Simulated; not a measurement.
# The vacancy V_O in SrO (Fm-3m) at charge 0

How does the lattice of SrO (Fm-3m) respond to V_O at charge 0, and which states lie at the filling edge? The model is a cell of 64 host atoms with 1 O taken out.

Main program and level: unnamed code; plane-wave PAW DFT, r2SCAN; relaxation and single points of a defect supercell.

## (1) The structure

The cell holds 63 atoms: 32 Sr and 31 O. Its edges and angles: a = 10.321 Å, b = 10.321 Å, c = 10.321 Å, α = 90.0°, β = 90.0°, γ = 90.0°. It derives from SrO (space group Fm-3m). Nearest the centre at fractional (0.500, 0.500, 0.500): Sr27 at 2.58 Å, Sr59 at 2.58 Å, Sr58 at 2.58 Å, Sr57 at 2.58 Å, Sr49 at 2.58 Å, Sr42 at 2.58 Å, O23 at 3.65 Å, O16 at 3.65 Å.

Structure file:

```xyz
63
Lattice="10.3205 0.0000 0.0000 0.0000 10.3205 0.0000 0.0000 0.0000 10.3205" Properties=species:S:1:pos:R:3 pbc="T T T"
Sr    0.0000    0.0000    2.5801
Sr    0.0000    2.5801    0.0000
Sr    2.5801    0.0000    0.0000
Sr    2.5801    2.5801    2.5801
O     0.0000    0.0000    0.0000
O     0.0000    2.5801    2.5801
O     2.5801    0.0000    2.5801
O     2.5801    2.5801    0.0000
Sr    0.0000    0.0000    7.7404
Sr    0.0000    2.5801    5.1603
Sr    2.5801    0.0000    5.1603
Sr    2.5801    2.5801    7.7404
O     0.0000    0.0000    5.1603
O     0.0000    2.5801    7.7404
O     2.5801    0.0000    7.7404
O     2.5801    2.5801    5.1603
Sr    0.0000    5.1603    2.5801
Sr    0.0000    7.7404    0.0000
Sr    2.5801    5.1603    0.0000
Sr    2.5801    7.7404    2.5801
O     0.0000    5.1603    0.0000
O     0.0000    7.7404    2.5801
O     2.5801    5.1603    2.5801
O     2.5801    7.7404    0.0000
Sr    0.0000    5.1603    7.7404
Sr    0.0000    7.7404    5.1603
Sr    2.5801    5.1603    5.1603
Sr    2.5801    7.7404    7.7404
O     0.0000    5.1603    5.1603
O     0.0000    7.7404    7.7404
O     2.5801    5.1603    7.7404
O     2.5801    7.7404    5.1603
Sr    5.1603    0.0000    2.5801
Sr    5.1603    2.5801    0.0000
Sr    7.7404    0.0000    0.0000
Sr    7.7404    2.5801    2.5801
O     5.1603    0.0000    0.0000
O     5.1603    2.5801    2.5801
O     7.7404    0.0000    2.5801
O     7.7404    2.5801    0.0000
Sr    5.1603    0.0000    7.7404
Sr    5.1603    2.5801    5.1603
Sr    7.7404    0.0000    5.1603
Sr    7.7404    2.5801    7.7404
O     5.1603    0.0000    5.1603
O     5.1603    2.5801    7.7404
O     7.7404    0.0000    7.7404
O     7.7404    2.5801    5.1603
Sr    5.1603    5.1603    2.5801
Sr    5.1603    7.7404    0.0000
Sr    7.7404    5.1603    0.0000
Sr    7.7404    7.7404    2.5801
O     5.1603    5.1603    0.0000
O     5.1603    7.7404    2.5801
O     7.7404    5.1603    2.5801
O     7.7404    7.7404    0.0000
Sr    5.1603    5.1603    7.7404
Sr    5.1603    7.7404    5.1603
Sr    7.7404    5.1603    5.1603
Sr    7.7404    7.7404    7.7404
O     5.1603    7.7404    7.7404
O     7.7404    5.1603    7.7404
O     7.7404    7.7404    5.1603
```

The host's dielectric constants go in as inputs: 3.86 for the electrons alone, 21.43 with the ions, computed on the host (DFPT, PBEsol, on the r2SCAN cell), and a cell off the functional's own equilibrium shifts the ionic part.

The cell's shortest repeat is 10.3 Å.

## (2) Relaxation, r2SCAN

Random displacements of about 0.05 Å break the site symmetry at the start, so that the relaxation can reach a distorted minimum if there is one. Forces are taken at one point at (¼, ¼, ¼).

Input file q0.relax/input.yaml:

```yaml
crystal:
  lattice:
    - [5.16027195, 0.0, 0.0]
    - [0.0, 5.16027195, 0.0]
    - [0.0, 0.0, 5.16027195]
  atoms:
    - { symbol: Sr, position: [0.0, 0.0, 0.5] }
    - { symbol: Sr, position: [0.0, 0.5, 0.0] }
    - { symbol: Sr, position: [0.5, 0.0, 0.0] }
    - { symbol: Sr, position: [0.5, 0.5, 0.5] }
    - { symbol: O, position: [0.0, 0.0, 0.0] }
    - { symbol: O, position: [0.0, 0.5, 0.5] }
    - { symbol: O, position: [0.5, 0.0, 0.5] }
    - { symbol: O, position: [0.5, 0.5, 0.0] }
  supercell: [2, 2, 2]
  defects: [{ vacancy: 60 }]
basis:
  ecutwfc: 500
  xc_grid: 2
hamiltonian:
  xc: r2scan
  pseudopotentials: { kind: paw, paw: { folder: soft_1 } }
kpoints:
  mp_grid: { grid: [1, 1, 1], shift: [0.25, 0.25, 0.25] }
scf:
  occupations: { method: fixed }
  max_iter: 60
output:
  forces: true
  charged_corrections: { epsilon: 3.86, static_epsilon: 21.43 }
relax:
  f_tol: 0.02
  max_steps: 80
  random_displacement: { amplitude: 0.05, seed: 4725 }
checkpoint:
  write: "../q0.relax.run"
  compress: false
  write_wavefunctions: true
  write_every: 100000
```

On the command line:

```console
$ dft run input.yaml --threads 4 --pin off --max-ram 15073MiB --backend cpu --events-out ev --progress --plain --runs-dir out
```

Numbers of over 12 decimals in the logs are rounded to 6 here.

Output:

```text
[... repeated set-up lines and file paths are left out, and long positions are rounded to six places ...]
Engine: dft, aarch64-unknown-linux-gnu
Pseudopotentials: kind: paw
Pseudopotential: Sr, paw, valence charge 10, recommended cutoff 500 eV (meta_gga), soft_1/Sr.paw
Pseudopotential: O, paw, valence charge 6, recommended cutoff 500 eV (meta_gga), soft_1/O.paw
Functional definition: r2SCAN
  parameter k0 = 0.174
  parameter k1 = 0.065
  parameter a1 = 4.9479
  exchange = r2scan_x(k0 = k0, k1 = k1, a1 = a1)
  correlation = r2scan_c
Crystal: 63 atoms, lattice volume = 1099.279 Å³
Basis set: ecut = 500 eV, 28017 PW (Γ), exchange–correlation on 160×160×160 points (8 copies of the dense FFT grid, shifted against one another)
Bands: 316, of which v1, the nominal top of the filled ones, is band 253 counted from 1 (252 counted from 0)
Symmetry: 1 space group operations
k-points: 1
Non-local potential: Sr, projectors of the file, l = 0: 3, l = 1: 2, l = 2: 2
Non-local potential: O, projectors of the file, l = 0: 2, l = 1: 2, l = 2: 1
PAW form: soft (Blöchl's): semilocal exchange-correlation on the pseudo side does not see the compensation charge
PAW frozen core: Sr, regenerated for the run's functional (the file was generated under x = pbe(κ = 0.804, μ = 0.219515), c = pbe(β = 0.066725))
PAW frozen core: O, regenerated for the run's functional (the file was generated under x = pbe(κ = 0.804, μ = 0.219515), c = pbe(β = 0.066725))
PAW one-centre angular grid: Sr, 302 points (default); XC on 160 Gauss nodes
PAW one-centre angular grid: O, 302 points (default); XC on 160 Gauss nodes
Initial density: superposition of atomic densities (chi_scale 0.1, normalization cell, long waves kept (reshape's long-wave potential 0.41 eV rms))
Initial wavefunctions: pseudopotential atomic-orbital guess
Functional: x = r2scan, c = r2scan; τ floored in thin density (d = 2e-4 eV/Å³)
SCF iter   1: F=—  HF=-131495.493630 eV  |F-HF|=—  |Δ(HF+E_count)|=         —  Δρ=7.81e-2  dr2=5.87e1  dr2_τ=2.25e0  ethr=3.10e-3  ⟨swp⟩=7.0  Hψ=1137  notcnv=0  defer=54
preconditioner: auto → Resta (q_TF=auto, 2.397 Å⁻¹)  ε∞=3.3  [insulator: Δε(μ)=2.248 eV  Ē_g=15.628 eV  n_scr=250 (ndim 8)  ℏωp=23.5 eV  f_vac=0.000  ε∞_Penn≈3.3]
SCF iter   2: F=—  HF=-131492.606158 eV  |F-HF|=—  |Δ(HF+E_count)|=    2.89e0  Δρ=3.21e-2  dr2=1.42e1  dr2_τ=2.00e0  ethr=3.10e-3  ⟨swp⟩=4.0  Hψ=647  notcnv=0  defer=60
SCF iter   3: F=—  HF=-131491.806740 eV  |F-HF|=—  |Δ(HF+E_count)|=   7.99e-1  Δρ=1.59e-2  dr2=3.39e0  dr2_τ=1.38e-1  ethr=2.82e-3  ⟨swp⟩=2.0  Hψ=419  notcnv=0  defer=60
SCF iter   4: F=—  HF=-131492.788833 eV  |F-HF|=—  |Δ(HF+E_count)|=   9.82e-1  Δρ=3.60e-3  dr2=1.27e-1  dr2_τ=1.42e-2  ethr=6.70e-4  ⟨swp⟩=5.0  Hψ=601  notcnv=0  defer=60
SCF iter   5: F=—  HF=-131492.822574 eV  |F-HF|=—  |Δ(HF+E_count)|=   3.37e-2  Δρ=1.94e-3  dr2=3.36e-2  dr2_τ=3.71e-3  ethr=2.51e-5  ⟨swp⟩=4.0  Hψ=490  notcnv=0  defer=61
SCF iter   6: F=—  HF=-131492.817360 eV  |F-HF|=—  |Δ(HF+E_count)|=   5.21e-3  Δρ=5.29e-4  dr2=2.04e-3  dr2_τ=3.19e-4  ethr=6.63e-6  ⟨swp⟩=2.0  Hψ=557  notcnv=0  defer=61
SCF iter   7: F=—  HF=-131492.814359 eV  |F-HF|=—  |Δ(HF+E_count)|=   3.00e-3  Δρ=1.10e-4  dr2=8.64e-5  dr2_τ=9.81e-6  ethr=4.04e-7  ⟨swp⟩=2.0  Hψ=481  notcnv=0  defer=61
SCF iter   8: F=—  HF=-131492.814405 eV  |F-HF|=—  |Δ(HF+E_count)|=   4.54e-5  Δρ=4.60e-5  dr2=1.87e-5  dr2_τ=2.08e-6  ethr=1.98e-9  ⟨swp⟩=7.0  Hψ=1175  notcnv=0
SCF iter   9: F=-131492.814402 eV  HF=-131492.814402 eV  |F-HF|=4.00e-7  |Δ(HF+E_count)|=   2.46e-6  Δρ=1.08e-5  dr2=1.06e-6  dr2_τ=1.58e-7  ethr=1.98e-9  ⟨swp⟩=5.0  Hψ=933  notcnv=0
SCF 1 converged in 9 iterations: F = -131492.814402 eV  dr2 = 1.06e-6
  greatest PAW one-centre occupation: 0.989 electrons in one spin orbital (limit 2), on the Sr atom at site 41 (counted from 0), in its partial waves of l = 0
relax step   1: F+E_penalty+E_count = -131492.81440179 eV  Δ(F+E_penalty+E_count) = +0.000e0 eV  max|allowed force component| = 9.761e-1 eV/Å  Δτ_max = 0.0000 Å  (9 SCF iters, dr2 threshold 1.00e-5 eV, accepted)
[... the SCF cycles and remarks between the steps are left out from here to the last step ...]
relax step   2: F+E_penalty+E_count = -131492.93447603 eV  Δ(F+E_penalty+E_count) = -1.201e-1 eV  max|allowed force component| = 1.066e0 eV/Å  Δτ_max = 0.1990 Å  (7 SCF iters, dr2 threshold 5.95e-5 eV, accepted)
relax step   3: F+E_penalty+E_count = -131493.43150114 eV  Δ(F+E_penalty+E_count) = -4.970e-1 eV  max|allowed force component| = 2.066e-2 eV/Å  Δτ_max = 0.0831 Å  (6 SCF iters, dr2 threshold 7.10e-5 eV, accepted)
relax step   4: F+E_penalty+E_count = -131493.43151207 eV  Δ(F+E_penalty+E_count) = -1.092e-5 eV  max|allowed force component| = 2.071e-2 eV/Å  Δτ_max = 0.0000 Å  (5 SCF iters, accepted)
SCF iter   1: F=—  HF=-131493.435228 eV  |F-HF|=—  |Δ(HF+E_count)|=         —  Δρ=2.44e-4  dr2=3.71e-4  dr2_τ=7.22e-3  ethr=2.09e-6  ⟨swp⟩=5.0  Hψ=709  notcnv=0  defer=60
SCF iter   2: F=—  HF=-131493.435720 eV  |F-HF|=—  |Δ(HF+E_count)|=   4.92e-4  Δρ=1.04e-4  dr2=8.44e-5  dr2_τ=8.38e-6  ethr=7.32e-8  ⟨swp⟩=2.0  Hψ=592  notcnv=0  defer=60
SCF iter   3: F=—  HF=-131493.432101 eV  |F-HF|=—  |Δ(HF+E_count)|=   3.62e-3  Δρ=3.88e-5  dr2=1.20e-5  dr2_τ=2.17e-6  ethr=1.67e-8  ⟨swp⟩=2.0  Hψ=449  notcnv=0  defer=60
SCF iter   4: F=—  HF=-131493.432103 eV  |F-HF|=—  |Δ(HF+E_count)|=   2.42e-6  Δρ=1.58e-5  dr2=2.05e-6  dr2_τ=3.26e-7  ethr=2.36e-9  ⟨swp⟩=2.0  Hψ=480  notcnv=0  defer=60
SCF iter   5: F=—  HF=-131493.432104 eV  |F-HF|=—  |Δ(HF+E_count)|=   4.74e-7  Δρ=5.04e-6  dr2=1.90e-7  dr2_τ=2.41e-8  ethr=4.04e-10  ⟨swp⟩=2.0  Hψ=472  notcnv=0  defer=60
SCF iter   6: F=-131493.432104 eV  HF=-131493.432104 eV  |F-HF|=2.01e-9  |Δ(HF+E_count)|=   1.47e-7  Δρ=1.01e-6  dr2=7.28e-9  dr2_τ=8.54e-10  ethr=1.98e-11  ⟨swp⟩=5.0  Hψ=1072  notcnv=0
SCF 5 converged in 6 iterations: F = -131493.432104 eV  dr2 = 7.28e-9
relax step   5: F+E_penalty+E_count = -131493.43210366 eV  Δ(F+E_penalty+E_count) = -5.916e-4 eV  max|allowed force component| = 2.040e-3 eV/Å  Δτ_max = 0.0046 Å  (6 SCF iters, accepted)
NSCF: frozen V_eff on 1 k-points
the band table was solved once a step of the walk had ended and its energy, with any forces and stress, was formed, with the checks that follow a solve (1592 applications of the Hamiltonian). They found nothing against the state; [...]
iter 1 solved again at ethr=1.44e-12 eV; its pass at ethr=3.10e-3 eV (dr2=7.29e-9 eV) is discarded
SCF iter   1: F=—  HF=-131493.432104 eV  |F-HF|=—  |Δ(HF+E_count)|=         —  Δρ=1.01e-6  dr2=7.27e-9  dr2_τ=8.53e-10  ethr=1.44e-12  ⟨swp⟩=2.0  Hψ=1121  notcnv=0
SCF iter   2: F=-131493.432104 eV  HF=-131493.432104 eV  |F-HF|=1.31e-9  |Δ(HF+E_count)|=   2.50e-9  Δρ=5.33e-7  dr2=2.13e-9  dr2_τ=2.87e-10  ethr=1.44e-12  ⟨swp⟩=3.0  Hψ=667  notcnv=0
SCF 6 converged in 2 iterations: F = -131493.432104 eV  dr2 = 2.13e-9
NSCF: frozen V_eff on 1 k-points
the band table was solved once a step of the walk had ended and its energy, with any forces and stress, was formed, with the checks that follow a solve (1028 applications of the Hamiltonian). They found nothing against the state; [...]
SCF converged after 2 iterations
Free energy (F): -131493.432104 eV
Harris-Foulkes:  -131493.432104 eV  (|F-HF|=1.31e-9)
Internal energy: -131493.432104 eV  (E = F + TS)
E sigma→0 (E₀):  -131493.432104 eV
Fermi energy:    10.661310 eV
--- Per-component energies (eV) ---
  E_band       = -2318.155267
  E_kinetic    = 12810.216821
  E_local      = -28580.782628  (includes V_loc(G=0)·N_el)
  E_nonlocal   = 9046.963761
  E_hartree    = 7700.740360
  E_xc         = -7546.046806
  E_vxc        = -8720.985580  (∫ρ·V_xc dr)
  E_paw        = -91877.686545  (= ΣΔE_a)
  E_vpaw       = -2773.983738  (= ΣTr[D̂ρ^β])
  E_aug_tail   = 0.008687  (compensation charges beyond the density's cutoff)
  E_vtau       = 498.927612  (kinetic-family band-sum trace: ∫τ·v_τ [+ j·A + Jᵃ·Aᵃ] dr)
  E_ewald      = -33041.182419
  E_core_change = -5.663333  (= ΣΔE_core)
  E_smearing   = -0.000000  (= −TS)
  E_closure    = 0.000000  (closes the sum)
  Σ components = -131493.432104   (vs F -131493.432104, Δ=0.00e0)
--- Forces (eV/Å), atoms counted from 1 ---
  atom   1  Sr     0.00159051    -0.00104910    -0.00024914
  atom   2  Sr     0.00142587    -0.00067329    -0.00064619
  [... 13 atoms left out ...]
  atom  16  O      0.00143107    -0.00033143    -0.00062509
  [... 6 atoms left out ...]
  atom  23  O      0.00144870    -0.00124110    -0.00040145
  [... 3 atoms left out ...]
  atom  27  Sr     0.00117228    -0.00164223    -0.00126950
  [... 14 atoms left out ...]
  atom  42  Sr     0.00206040    -0.00145488    -0.00130021
  [... 3 atoms left out ...]
  atom  46  O      0.00159461    -0.00224155     0.00125779
  [... 1 atom left out ...]
  atom  48  O      0.00284569    -0.00253575    -0.00003550
  atom  49  Sr     0.00088061    -0.00131114    -0.00093408
  [... 7 atoms left out ...]
  atom  57  Sr     0.00219146    -0.00142723    -0.00021182
  atom  58  Sr     0.00191634    -0.00083062    -0.00088897
  atom  59  Sr     0.00193101    -0.00146506     0.00004336
  [... 4 atoms left out ...]
  max |Σ_I F_I| component: 9.68e-2 eV/Å
--- Band table (eV) ---
  k-point 0: bands = ["-25.9118", "-25.8696", "-25.8688", "-25.8688", [... 308 left out ...] "15.4561", "15.4562", "15.5606", "15.5739"]
--- Relaxed structure (5 steps of the walk, 5 accepted, 0 SCFs on fresh bases) ---
  F+E_penalty+E_count = -131493.43210366 eV   max|allowed force component| = 2.040e-3 eV/Å
  atoms:
    - { symbol: Sr, position: [0.000663, -0.000507, 0.249323] }
    - { symbol: Sr, position: [0.000665, 0.249092, -0.000280] }
    [... 13 atoms left out ...]
    - { symbol: O, position: [0.249376, 0.248239, 0.499649] }
    [... 6 atoms left out ...]
    - { symbol: O, position: [0.249375, 0.499433, 0.248471] }
    [... 3 atoms left out ...]
    - { symbol: Sr, position: [0.243891, 0.499409, 0.499626] }
    [... 14 atoms left out ...]
    - { symbol: Sr, position: [0.500504, 0.242842, 0.499625] }
    [... 3 atoms left out ...]
    - { symbol: O, position: [0.500690, 0.248446, 0.750863] }
    [... 1 atom left out ...]
    - { symbol: O, position: [0.751780, 0.248457, 0.499744] }
    - { symbol: Sr, position: [0.500524, 0.499404, 0.243048] }
    [... 7 atoms left out ...]
    - { symbol: Sr, position: [0.500817, 0.499722, 0.756529] }
    - { symbol: Sr, position: [0.500821, 0.756328, 0.499941] }
    - { symbol: Sr, position: [0.757382, 0.499724, 0.499918] }
    [... 4 atoms left out ...]
```

The job ended after 2.2 min (4 threads of Arm Neoverse V2, shared host; peak memory 2.8 GiB; 8.5 min of CPU time).

The steps of the relaxation:

| step | energy less that of the first step (eV) | largest force component (eV/Å) |
| --- | --- | --- |
| 1 | 0.0000 | 0.9761 |
| 2 | -0.1201 | 1.0658 |
| 3 | -0.6171 | 0.0207 |
| 4 | -0.6171 | 0.0207 |
| 5 | -0.6177 | 0.0020 |

The atoms that moved most (Å, from the sites as typed, ahead of the random displacement, the mean shift of all atoms taken out):

| atom | dx | dy | dz | length |
| --- | --- | --- | --- | --- |
| Sr27 | -0.070 | -0.001 | -0.001 | 0.070 |
| Sr58 | 0.001 | 0.070 | 0.002 | 0.070 |
| Sr57 | 0.001 | 0.002 | 0.070 | 0.070 |
| Sr49 | -0.002 | -0.001 | -0.069 | 0.069 |
| Sr42 | -0.002 | -0.069 | -0.001 | 0.069 |
| Sr59 | 0.069 | 0.002 | 0.002 | 0.069 |
| O63 | 0.013 | 0.014 | 0.001 | 0.019 |
| O61 | 0.001 | 0.014 | 0.014 | 0.019 |

The largest force component ends at 0.0020 eV/Å, within the tolerance of 0.02 eV/Å. The energy fell by 0.62 eV, counted from the randomly displaced start.

Neighbours of the ideal centre at the end:

| atom | distance (Å) |
| --- | --- |
| Sr27 | 2.643 |
| Sr58 | 2.645 |
| Sr57 | 2.648 |
| Sr49 | 2.652 |
| Sr42 | 2.654 |
| Sr59 | 2.656 |
| O32 | 3.657 |
| O31 | 3.658 |
| O61 | 3.663 |
| O54 | 3.663 |
| O23 | 3.665 |
| O16 | 3.666 |
| O46 | 3.667 |
| O63 | 3.670 |
| O62 | 3.671 |
| O55 | 3.672 |

(Part 1 of 2 ends here.)

[Logs are printed without paths, hosts, clocks, repeated set-up lines and the standing remarks that a program may print on its own settings, such as how far it seeks lower states.]

[Hosts, paths, dates, database ids (printed as entryN), source tags and the programs' standing remarks are cut or masked in the printed files.]

[A defect's name tells the site on which it was built; relaxed atoms can leave that site.]

[For some hosts the program warned that the k-mesh of the response run may be too coarse for force constants and the static dielectric constant; such warnings are not shown here.]
